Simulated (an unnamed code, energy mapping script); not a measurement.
**EuZn2As2: J from the energies of magnetic orders**

Wanted: the magnetic order of EuZn2As2, its couplings and an estimate of its ordering temperature, by PBEsol+U (6 eV).

Calculated with the unnamed code; PBEsol with U = 6 eV on Eu f, ortho-atomic projectors; plane waves, U on orthogonalised atomic orbitals unless named otherwise, collinear spin, no spin–orbit coupling.

Most raw output is cut from this account.

### 1. Set-up

Symmetry: P-3m1, No. 164, trigonal system. Conventional cell: a = 4.207 Å, b = 4.207 Å, c = 7.088 Å, α = 90.00°, β = 90.00°, γ = 120.00°. Nearest to Eu lie 6 As at 3.08 Å. Nearest to Zn lie 4 As at 2.53 to 2.59 Å. Nearest to As lie 4 Zn at 2.53 to 2.59 Å and 3 Eu at 3.08 Å. Farther neighbours are not listed.

Coordinates:

```cif
data_structure
_symmetry_space_group_name_H-M 'P 1'
_symmetry_Int_Tables_number 1
_cell_length_a 4.2070
_cell_length_b 4.2070
_cell_length_c 7.0876
_cell_angle_alpha 90.000
_cell_angle_beta 90.000
_cell_angle_gamma 120.000
_cell_volume 108.64
loop_
_atom_site_label
_atom_site_type_symbol
_atom_site_fract_x
_atom_site_fract_y
_atom_site_fract_z
_atom_site_occupancy
Eu1 Eu 0.00000 0.00000 0.00000 1
Zn2 Zn 0.66667 0.33333 0.36751 1
Zn3 Zn 0.33333 0.66667 0.63249 1
As4 As 0.66667 0.33333 0.73305 1
As5 As 0.33333 0.66667 0.26695 1
```

The cell comes from a database of computed structures, and need not be the one that the compound takes in experiment.

The U corrects the self-interaction that lets semilocal functionals spread d and f electrons too far. Its value here is typed, not computed.

### 2. Parallel start in cell A (10 atoms)

The parallel order is the zero of energy for this cell and mesh.

Input file input.yaml:

```yaml
crystal:
  lattice:
    - [-4.207007071, 0.0, 0.0]
    - [0.0, 0.0, -7.087597453]
    - [1.0e-09, -7.286749994, 0.0]
  atoms:
    - { symbol: Eu, position: [0.5, 0.0, 0.5], spin: 7.0 }
    - { symbol: Eu, position: [0.0, 0.0, 0.0], spin: 7.0 }
    - { symbol: Zn, position: [0.0, 0.63249327, 0.333333334] }
    - { symbol: Zn, position: [0.499999999, 0.63249327, 0.833333334] }
    - { symbol: Zn, position: [0.500000001, 0.36750673, 0.166666666] }
    - { symbol: Zn, position: [0.0, 0.36750673, 0.666666666] }
    - { symbol: As, position: [0.0, 0.26694687, 0.333333334] }
    - { symbol: As, position: [0.499999999, 0.26694687, 0.833333334] }
    - { symbol: As, position: [0.500000001, 0.73305313, 0.166666666] }
    - { symbol: As, position: [0.0, 0.73305313, 0.666666666] }
magnetization:
  spin_polarized: true
kpoints:
  mp_grid: { grid: [10, 6, 6] }
hamiltonian:
  xc: pbesol
  hubbard:
    sites:
      - { species: Eu, l: f, u_eff: 6.0 }
      - { site: 0, l: f, u_eff: 6.0, starting_ns: [{ spin: up, occupation_matrix: eu1_major }, { spin: down, occupation_matrix: eu1_minor }] }
      - { site: 1, l: f, u_eff: 6.0, starting_ns: [{ spin: up, occupation_matrix: eu1_major }, { spin: down, occupation_matrix: eu1_minor }] }
    projectors: ortho-atomic
    occupation_matrices:
      eu1_major:
        matrix:
          - [0.995, 0.0, 0.0, 0.0, 0.0, 0.0, 0.001]
          - [0.0, 0.992, 0.0, 0.0, -0.002, 0.0, 0.0]
          - [0.0, 0.0, 0.992, -0.002, 0.0, 0.0, 0.0]
          - [0.0, 0.0, -0.002, 0.992, 0.0, 0.0, 0.0]
          - [0.0, -0.002, 0.0, 0.0, 0.992, 0.0, 0.0]
          - [0.0, 0.0, 0.0, 0.0, 0.0, 0.995, 0.0]
          - [0.001, 0.0, 0.0, 0.0, 0.0, 0.0, 0.992]
      eu1_minor:
        matrix:
          - [0.002, 0.0, 0.0, 0.0, 0.0, 0.0, -0.001]
          - [0.0, 0.001, 0.0, 0.0, 0.0, 0.0, 0.0]
          - [0.0, 0.0, 0.001, 0.0, 0.0, 0.0, 0.0]
          - [0.0, 0.0, 0.0, 0.003, 0.0, 0.0, 0.0]
          - [0.0, 0.0, 0.0, 0.0, 0.003, 0.0, 0.0]
          - [0.0, 0.0, 0.0, 0.0, 0.0, 0.001, 0.0]
          - [-0.001, 0.0, 0.0, 0.0, 0.0, 0.0, 0.002]
scf:
  occupations: { method: fermi_dirac, width: 0.1 }
output:
  eigenvalues: true
```

Run with:

```console
$ dft run input.yaml --threads 8 --pin off --max-ram 61440MiB --backend cuda --events-out ev --progress --plain --runs-dir out --max-vram 78GiB
```

Wall time 5.8 s (1 × NVIDIA GB200 with 8 threads of Arm Neoverse V2, shared host); peak memory 2.1 GiB.

Spin moment in the sphere by atom:

| atom | spin moment in the sphere (μB) |
| --- | --- |
| Eu1 | 6.89 |
| Eu2 | 6.89 |
| Zn3 | -0.01 |
| Zn4 | -0.01 |
| Zn5 | -0.01 |
| Zn6 | -0.01 |
| As7 | -0.03 |
| As8 | -0.03 |
| As9 | -0.03 |
| As10 | -0.03 |

The run ends ferromagnetic.

### 3. Order 2: compensated +−, cell A of 10 atoms

This order reverses 4 of the 6 neighbours at 4.21 Å, 0 of the 2 neighbours at 7.09 Å and 4 of the 6 neighbours at 7.29 Å, counted for an average magnetic atom.

Edit input.yaml of step 2 so:

```diff
@@ -7,3 +7,3 @@
     - { symbol: Eu, position: [0.5, 0.0, 0.5], spin: 7.0 }
-    - { symbol: Eu, position: [0.0, 0.0, 0.0], spin: 7.0 }
+    - { symbol: Eu, position: [0.0, 0.0, 0.0], spin: -7.0 }
     - { symbol: Zn, position: [0.0, 0.63249327, 0.333333334] }
@@ -26,3 +26,3 @@
       - { site: 0, l: f, u_eff: 6.0, starting_ns: [{ spin: up, occupation_matrix: eu1_major }, { spin: down, occupation_matrix: eu1_minor }] }
-      - { site: 1, l: f, u_eff: 6.0, starting_ns: [{ spin: up, occupation_matrix: eu1_major }, { spin: down, occupation_matrix: eu1_minor }] }
+      - { site: 1, l: f, u_eff: 6.0, starting_ns: [{ spin: up, occupation_matrix: eu1_minor }, { spin: down, occupation_matrix: eu1_major }] }
     projectors: ortho-atomic
```

Wall time 4.7 s (1 × NVIDIA GB200 with 8 threads); peak memory 2.2 GiB.

Spin moment in the sphere by atom:

| atom | spin moment in the sphere (μB) |
| --- | --- |
| Eu1 | 6.89 |
| Eu2 | -6.89 |
| Zn3 | 0.00 |
| Zn4 | 0.00 |
| Zn5 | 0.00 |
| Zn6 | 0.00 |
| As7 | 0.00 |
| As8 | 0.00 |
| As9 | 0.00 |
| As10 | 0.00 |

The run ends antiferromagnetic, 3.84 meV a magnetic atom above the parallel order of its cell (energies taken at zero occupation width, not the printed F).

### 4. Run 3 (parallel; cell B, 10 atoms)

A new cell needs its own zero of energy.

This run holds the same structure in another cell (b 7.088 → 7.287 Å, c 7.287 → 8.242 Å, α 90.0 → 116.2°, β 90.0 → 104.8°).

Input file input.yaml:

```yaml
crystal:
  lattice:
    - [-4.207007071, 0.0, 0.0]
    - [-1.0e-09, 7.286749994, 0.0]
    - [2.103503536, -3.643374997, -7.087597453]
  atoms:
    - { symbol: Eu, position: [0.0, 0.0, 0.0], spin: 7.0 }
    - { symbol: Eu, position: [0.5, 0.5, 0.0], spin: 7.0 }
    - { symbol: Zn, position: [0.316246634, 0.982913302, 0.63249327] }
    - { symbol: Zn, position: [0.816246635, 0.482913302, 0.63249327] }
    - { symbol: Zn, position: [0.683753366, 0.017086698, 0.36750673] }
    - { symbol: Zn, position: [0.183753365, 0.517086698, 0.36750673] }
    - { symbol: As, position: [0.133473434, 0.800140101, 0.26694687] }
    - { symbol: As, position: [0.633473435, 0.300140102, 0.26694687] }
    - { symbol: As, position: [0.866526565, 0.199859898, 0.73305313] }
    - { symbol: As, position: [0.366526565, 0.699859898, 0.73305313] }
magnetization:
  spin_polarized: true
kpoints:
  mp_grid: { grid: [11, 7, 11] }
hamiltonian:
  xc: pbesol
  hubbard:
    sites:
      - { species: Eu, l: f, u_eff: 6.0 }
      - { site: 0, l: f, u_eff: 6.0, starting_ns: [{ spin: up, occupation_matrix: eu1_major }, { spin: down, occupation_matrix: eu1_minor }] }
      - { site: 1, l: f, u_eff: 6.0, starting_ns: [{ spin: up, occupation_matrix: eu1_major }, { spin: down, occupation_matrix: eu1_minor }] }
    projectors: ortho-atomic
    occupation_matrices:
      eu1_major:
        matrix:
          - [0.995, 0.0, 0.0, 0.0, 0.0, 0.0, 0.001]
          - [0.0, 0.992, 0.0, 0.0, -0.002, 0.0, 0.0]
          - [0.0, 0.0, 0.992, -0.002, 0.0, 0.0, 0.0]
          - [0.0, 0.0, -0.002, 0.992, 0.0, 0.0, 0.0]
          - [0.0, -0.002, 0.0, 0.0, 0.992, 0.0, 0.0]
          - [0.0, 0.0, 0.0, 0.0, 0.0, 0.995, 0.0]
          - [0.001, 0.0, 0.0, 0.0, 0.0, 0.0, 0.992]
      eu1_minor:
        matrix:
          - [0.002, 0.0, 0.0, 0.0, 0.0, 0.0, -0.001]
          - [0.0, 0.001, 0.0, 0.0, 0.0, 0.0, 0.0]
          - [0.0, 0.0, 0.001, 0.0, 0.0, 0.0, 0.0]
          - [0.0, 0.0, 0.0, 0.003, 0.0, 0.0, 0.0]
          - [0.0, 0.0, 0.0, 0.0, 0.003, 0.0, 0.0]
          - [0.0, 0.0, 0.0, 0.0, 0.0, 0.001, 0.0]
          - [-0.001, 0.0, 0.0, 0.0, 0.0, 0.0, 0.002]
scf:
  occupations: { method: fermi_dirac, width: 0.1 }
output:
  eigenvalues: true
```

It took 18 s on 1 × NVIDIA GB200 with 8 threads; peak memory 2.8 GiB; 1.8 min of CPU time.

The run ends ferromagnetic. For each magnetic atom its energy differs from the parallel run of the first cell by -0.26 meV, an error that one common reference would have brought in.

### 5. Compensated +− start in cell B (10 atoms)

This order reverses 4 of the 6 neighbours at 4.21 Å, 2 of the 2 neighbours at 7.09 Å and 4 of the 6 neighbours at 7.29 Å, counted for an average magnetic atom.

Edit input.yaml of step 4 so:

```diff
@@ -7,3 +7,3 @@
     - { symbol: Eu, position: [0.0, 0.0, 0.0], spin: 7.0 }
-    - { symbol: Eu, position: [0.5, 0.5, 0.0], spin: 7.0 }
+    - { symbol: Eu, position: [0.5, 0.5, 0.0], spin: -7.0 }
     - { symbol: Zn, position: [0.316246634, 0.982913302, 0.63249327] }
@@ -26,3 +26,3 @@
       - { site: 0, l: f, u_eff: 6.0, starting_ns: [{ spin: up, occupation_matrix: eu1_major }, { spin: down, occupation_matrix: eu1_minor }] }
-      - { site: 1, l: f, u_eff: 6.0, starting_ns: [{ spin: up, occupation_matrix: eu1_major }, { spin: down, occupation_matrix: eu1_minor }] }
+      - { site: 1, l: f, u_eff: 6.0, starting_ns: [{ spin: up, occupation_matrix: eu1_minor }, { spin: down, occupation_matrix: eu1_major }] }
     projectors: ortho-atomic
```

Wall time 14 s (1 × NVIDIA GB200 with 8 threads); peak memory 2.7 GiB.

The run ends antiferromagnetic, 4.33 meV a magnetic atom above the parallel order of its cell (energies taken at zero occupation width, not the printed F).

### 6. Order 5: parallel, cell C of 15 atoms

The parallel order again, as the reference for this cell.

Input file input.yaml:

```yaml
crystal:
  lattice:
    - [0.0, 0.0, -7.087597453]
    - [-1.0e-09, 7.286749994, 0.0]
    - [6.310510607, -3.643374997, 0.0]
  atoms:
    - { symbol: Eu, position: [0.0, 0.0, 0.0], spin: 7.0 }
    - { symbol: Eu, position: [0.0, 0.333333333, 0.666666667], spin: 7.0 }
    - { symbol: Eu, position: [0.0, 0.666666667, 0.333333333], spin: 7.0 }
    - { symbol: Zn, position: [0.63249327, 0.333333333, 0.333333334] }
    - { symbol: Zn, position: [0.63249327, 0.666666667, 0.0] }
    - { symbol: Zn, position: [0.63249327, 0.0, 0.666666667] }
    - { symbol: Zn, position: [0.36750673, 0.333333333, 0.0] }
    - { symbol: Zn, position: [0.36750673, 0.666666667, 0.666666666] }
    - { symbol: Zn, position: [0.36750673, 0.0, 0.333333333] }
    - { symbol: As, position: [0.26694687, 0.333333333, 0.333333334] }
    - { symbol: As, position: [0.26694687, 0.666666667, 0.0] }
    - { symbol: As, position: [0.26694687, 0.0, 0.666666667] }
    - { symbol: As, position: [0.73305313, 0.333333333, 0.0] }
    - { symbol: As, position: [0.73305313, 0.666666667, 0.666666666] }
    - { symbol: As, position: [0.73305313, 0.0, 0.333333333] }
magnetization:
  spin_polarized: true
kpoints:
  mp_grid: { grid: [6, 7, 7] }
hamiltonian:
  xc: pbesol
  hubbard:
    sites:
      - { species: Eu, l: f, u_eff: 6.0 }
      - { site: 0, l: f, u_eff: 6.0, starting_ns: [{ spin: up, occupation_matrix: eu1_major }, { spin: down, occupation_matrix: eu1_minor }] }
      - { site: 1, l: f, u_eff: 6.0, starting_ns: [{ spin: up, occupation_matrix: eu1_major }, { spin: down, occupation_matrix: eu1_minor }] }
      - { site: 2, l: f, u_eff: 6.0, starting_ns: [{ spin: up, occupation_matrix: eu1_major }, { spin: down, occupation_matrix: eu1_minor }] }
    projectors: ortho-atomic
    occupation_matrices:
      eu1_major:
        matrix:
          - [0.995, 0.0, 0.0, 0.0, 0.0, 0.0, 0.001]
          - [0.0, 0.992, 0.0, 0.0, -0.002, 0.0, 0.0]
          - [0.0, 0.0, 0.992, -0.002, 0.0, 0.0, 0.0]
          - [0.0, 0.0, -0.002, 0.992, 0.0, 0.0, 0.0]
          - [0.0, -0.002, 0.0, 0.0, 0.992, 0.0, 0.0]
          - [0.0, 0.0, 0.0, 0.0, 0.0, 0.995, 0.0]
          - [0.001, 0.0, 0.0, 0.0, 0.0, 0.0, 0.992]
      eu1_minor:
        matrix:
          - [0.002, 0.0, 0.0, 0.0, 0.0, 0.0, -0.001]
          - [0.0, 0.001, 0.0, 0.0, 0.0, 0.0, 0.0]
          - [0.0, 0.0, 0.001, 0.0, 0.0, 0.0, 0.0]
          - [0.0, 0.0, 0.0, 0.003, 0.0, 0.0, 0.0]
          - [0.0, 0.0, 0.0, 0.0, 0.003, 0.0, 0.0]
          - [0.0, 0.0, 0.0, 0.0, 0.0, 0.001, 0.0]
          - [-0.001, 0.0, 0.0, 0.0, 0.0, 0.0, 0.002]
scf:
  occupations: { method: fermi_dirac, width: 0.1 }
output:
  eigenvalues: true
```

Elapsed: 4.5 s, on 1 × NVIDIA GB200 with 8 threads; peak memory 1.7 GiB.

The run ends ferromagnetic. For each magnetic atom its energy differs from the parallel run of the first cell by -0.52 meV, an error that one common reference would have brought in.

### 7. Order 6: uncompensated ++−, cell C of 15 atoms

This order reverses 4 of the 6 neighbours at 4.21 Å, 0 of the 2 neighbours at 7.09 Å and 0 of the 6 neighbours at 7.29 Å, counted for an average magnetic atom.

Edit input.yaml of step 6 so:

```diff
@@ -8,3 +8,3 @@
     - { symbol: Eu, position: [0.0, 0.333333333, 0.666666667], spin: 7.0 }
-    - { symbol: Eu, position: [0.0, 0.666666667, 0.333333333], spin: 7.0 }
+    - { symbol: Eu, position: [0.0, 0.666666667, 0.333333333], spin: -7.0 }
     - { symbol: Zn, position: [0.63249327, 0.333333333, 0.333333334] }
@@ -32,3 +32,3 @@
       - { site: 1, l: f, u_eff: 6.0, starting_ns: [{ spin: up, occupation_matrix: eu1_major }, { spin: down, occupation_matrix: eu1_minor }] }
-      - { site: 2, l: f, u_eff: 6.0, starting_ns: [{ spin: up, occupation_matrix: eu1_major }, { spin: down, occupation_matrix: eu1_minor }] }
+      - { site: 2, l: f, u_eff: 6.0, starting_ns: [{ spin: up, occupation_matrix: eu1_minor }, { spin: down, occupation_matrix: eu1_major }] }
     projectors: ortho-atomic
```

Run time: 5 s. Hardware: 1 × NVIDIA GB200 with 8 threads; peak memory 1.8 GiB; 24 s of CPU time.

The run ends ferrimagnetic, 4.73 meV a magnetic atom above the parallel order of its cell (energies taken at zero occupation width, not the printed F).

### 8. Run 7 (parallel; cell D, 10 atoms)

Input file input.yaml:

```yaml
crystal:
  lattice:
    - [4.207007071, 0.0, 0.0]
    - [-2.103503536, 3.643374997, 0.0]
    - [0.0, 0.0, 14.175194906]
  atoms:
    - { symbol: Eu, position: [0.0, 0.0, 0.0], spin: 7.0 }
    - { symbol: Eu, position: [0.0, 0.0, 0.5], spin: 7.0 }
    - { symbol: Zn, position: [0.666666667, 0.333333333, 0.183753365] }
    - { symbol: Zn, position: [0.666666667, 0.333333333, 0.683753365] }
    - { symbol: Zn, position: [0.333333333, 0.666666667, 0.316246635] }
    - { symbol: Zn, position: [0.333333333, 0.666666667, 0.816246635] }
    - { symbol: As, position: [0.666666667, 0.333333333, 0.366526565] }
    - { symbol: As, position: [0.666666667, 0.333333333, 0.866526565] }
    - { symbol: As, position: [0.333333333, 0.666666667, 0.133473435] }
    - { symbol: As, position: [0.333333333, 0.666666667, 0.633473435] }
magnetization:
  spin_polarized: true
kpoints:
  mp_grid: { grid: [12, 12, 3] }
hamiltonian:
  xc: pbesol
  hubbard:
    sites:
      - { species: Eu, l: f, u_eff: 6.0 }
      - { site: 0, l: f, u_eff: 6.0, starting_ns: [{ spin: up, occupation_matrix: eu1_major }, { spin: down, occupation_matrix: eu1_minor }] }
      - { site: 1, l: f, u_eff: 6.0, starting_ns: [{ spin: up, occupation_matrix: eu1_major }, { spin: down, occupation_matrix: eu1_minor }] }
    projectors: ortho-atomic
    occupation_matrices:
      eu1_major:
        matrix:
          - [0.995, 0.0, 0.0, 0.0, 0.0, 0.0, 0.001]
          - [0.0, 0.992, 0.0, 0.0, -0.002, 0.0, 0.0]
          - [0.0, 0.0, 0.992, -0.002, 0.0, 0.0, 0.0]
          - [0.0, 0.0, -0.002, 0.992, 0.0, 0.0, 0.0]
          - [0.0, -0.002, 0.0, 0.0, 0.992, 0.0, 0.0]
          - [0.0, 0.0, 0.0, 0.0, 0.0, 0.995, 0.0]
          - [0.001, 0.0, 0.0, 0.0, 0.0, 0.0, 0.992]
      eu1_minor:
        matrix:
          - [0.002, 0.0, 0.0, 0.0, 0.0, 0.0, -0.001]
          - [0.0, 0.001, 0.0, 0.0, 0.0, 0.0, 0.0]
          - [0.0, 0.0, 0.001, 0.0, 0.0, 0.0, 0.0]
          - [0.0, 0.0, 0.0, 0.003, 0.0, 0.0, 0.0]
          - [0.0, 0.0, 0.0, 0.0, 0.003, 0.0, 0.0]
          - [0.0, 0.0, 0.0, 0.0, 0.0, 0.001, 0.0]
          - [-0.001, 0.0, 0.0, 0.0, 0.0, 0.0, 0.002]
scf:
  occupations: { method: fermi_dirac, width: 0.1 }
output:
  eigenvalues: true
```

The job ended after 3.5 s (1 × NVIDIA GB200 with 8 threads; peak memory 1.5 GiB).

The run ends ferromagnetic. For each magnetic atom its energy differs from the parallel run of the first cell by -0.13 meV, an error that one common reference would have brought in.

### 9. Compensated +− start in cell D (10 atoms)

This order reverses 0 of the 6 neighbours at 4.21 Å, 2 of the 2 neighbours at 7.09 Å and 0 of the 6 neighbours at 7.29 Å, counted for an average magnetic atom.

Edit input.yaml of step 8 so:

```diff
@@ -7,3 +7,3 @@
     - { symbol: Eu, position: [0.0, 0.0, 0.0], spin: 7.0 }
-    - { symbol: Eu, position: [0.0, 0.0, 0.5], spin: 7.0 }
+    - { symbol: Eu, position: [0.0, 0.0, 0.5], spin: -7.0 }
     - { symbol: Zn, position: [0.666666667, 0.333333333, 0.183753365] }
@@ -26,3 +26,3 @@
       - { site: 0, l: f, u_eff: 6.0, starting_ns: [{ spin: up, occupation_matrix: eu1_major }, { spin: down, occupation_matrix: eu1_minor }] }
-      - { site: 1, l: f, u_eff: 6.0, starting_ns: [{ spin: up, occupation_matrix: eu1_major }, { spin: down, occupation_matrix: eu1_minor }] }
+      - { site: 1, l: f, u_eff: 6.0, starting_ns: [{ spin: up, occupation_matrix: eu1_minor }, { spin: down, occupation_matrix: eu1_major }] }
     projectors: ortho-atomic
```

Elapsed: 2.6 s, on 1 × NVIDIA GB200 with 8 threads; peak memory 1.5 GiB; 6.8 s of CPU time.

The run ends antiferromagnetic, 0.60 meV a magnetic atom below the parallel order of its cell (energies taken at zero occupation width, not the printed F).

(Part 1 of 2 ends here.)

[Logs and program files are shortened in this print: banners, set-up blocks, solver, clock and traceback lines can be left out without a mark of their own.]

[Logs are printed without paths, hosts, clocks, repeated set-up lines and the standing remarks that a program may print on its own settings, such as how far it seeks lower states.]

[Hosts, paths, dates, database ids (printed as entryN), source tags and the programs' standing remarks are cut or masked in the printed files.]

[Where a cell is said to come from a database of computed structures, the database is the Materials Project.]
